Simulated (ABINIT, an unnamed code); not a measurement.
CdS (Hawleyite), treated twice.

```
Cd S
1.0
     0.00000    2.95820    2.95820
     2.95820    0.00000    2.95820
     2.95820    2.95820    0.00000
Cd S
1 1
Direct
  0.00000 0.00000 0.00000
  0.25000 0.25000 0.25000
```

 The runs that relaxed it are not among those shown.

The first (ABINIT, G0W0 on PBE, norm-conserving files, 4×4×4 mesh, 148 bands, screening to 176.9 eV, Godby-Needs plasmon pole) moved the gap on the mesh from 1.05 eV to 1.98 eV.

Q: What gap does the second give (ABINIT, G0W0 on PBE, norm-conserving files, 4×4×4 mesh, 345 bands, screening to 272.1 eV, Godby-Needs plasmon pole)?

2.05 eV, that is +0.06 eV from the first. More bands and a higher cutoff deepen the correlation part, unequally for the two edges.

In the G0W0 run levels were corrected at 1 k point alone, so a gap called «on the mesh» is the least over those, and an edge elsewhere would be missed.

The 4×4×4 mesh is coarse for this cell, which bears on the long-range parts of exchange and screening.

Measured cost of this study's runs, whether or not they are used above (ABINIT, PBE, CdS, 2 atoms, cutoff 47 Ha), all on 8 MPI ranks of Intel Xeon Platinum 8488C (Sapphire Rapids), shared host:

| run | k-mesh | bands | screening cutoff | frequencies | wall time |
| --- | --- | --- | --- | --- | --- |
| SCF | 6×6×6 | – | – | – | 11 s |
| states at fixed density | 4×4×4 | 379 | – | – | 3.3 min |
| screening | 4×4×4 | 148 | 6.5 Ha | plasmon pole | 42 s |
| G0W0 self-energy | 4×4×4 | 148 | 6.5 Ha | plasmon pole | 7.8 s |
| screening | 4×4×4 | 345 | 10 Ha | plasmon pole | 2.3 min |
| G0W0 self-energy | 4×4×4 | 345 | 10 Ha | plasmon pole | 31 s |

Each time is that of one step. Some steps read the files of earlier runs, which need not all be listed here.

[Paths, hosts, dates, memory and timing lines, banners, echoed tables and standing remarks are left out of the program output.]

[Logs are printed without paths, hosts, clocks, repeated set-up lines and the standing remarks that a program may print on its own settings, such as how far it seeks lower states.]

[Runs of the session that timed out or met a known fault of the program may be left out.]

[Hosts, paths, dates, database ids (printed as entryN), source tags and the programs' standing remarks are cut or masked in the printed files.]

[G0W0 gaps are taken among the corrected bands and points alone; a level outside them can change the order at an edge.]

[Where the unnamed code stands beside ABINIT at settings called matched, ABINIT's density can come from a denser mesh and the files from another edition; pairs whose starting gaps differed by over 0.03 eV were left out, so agreement reads better than it is.]
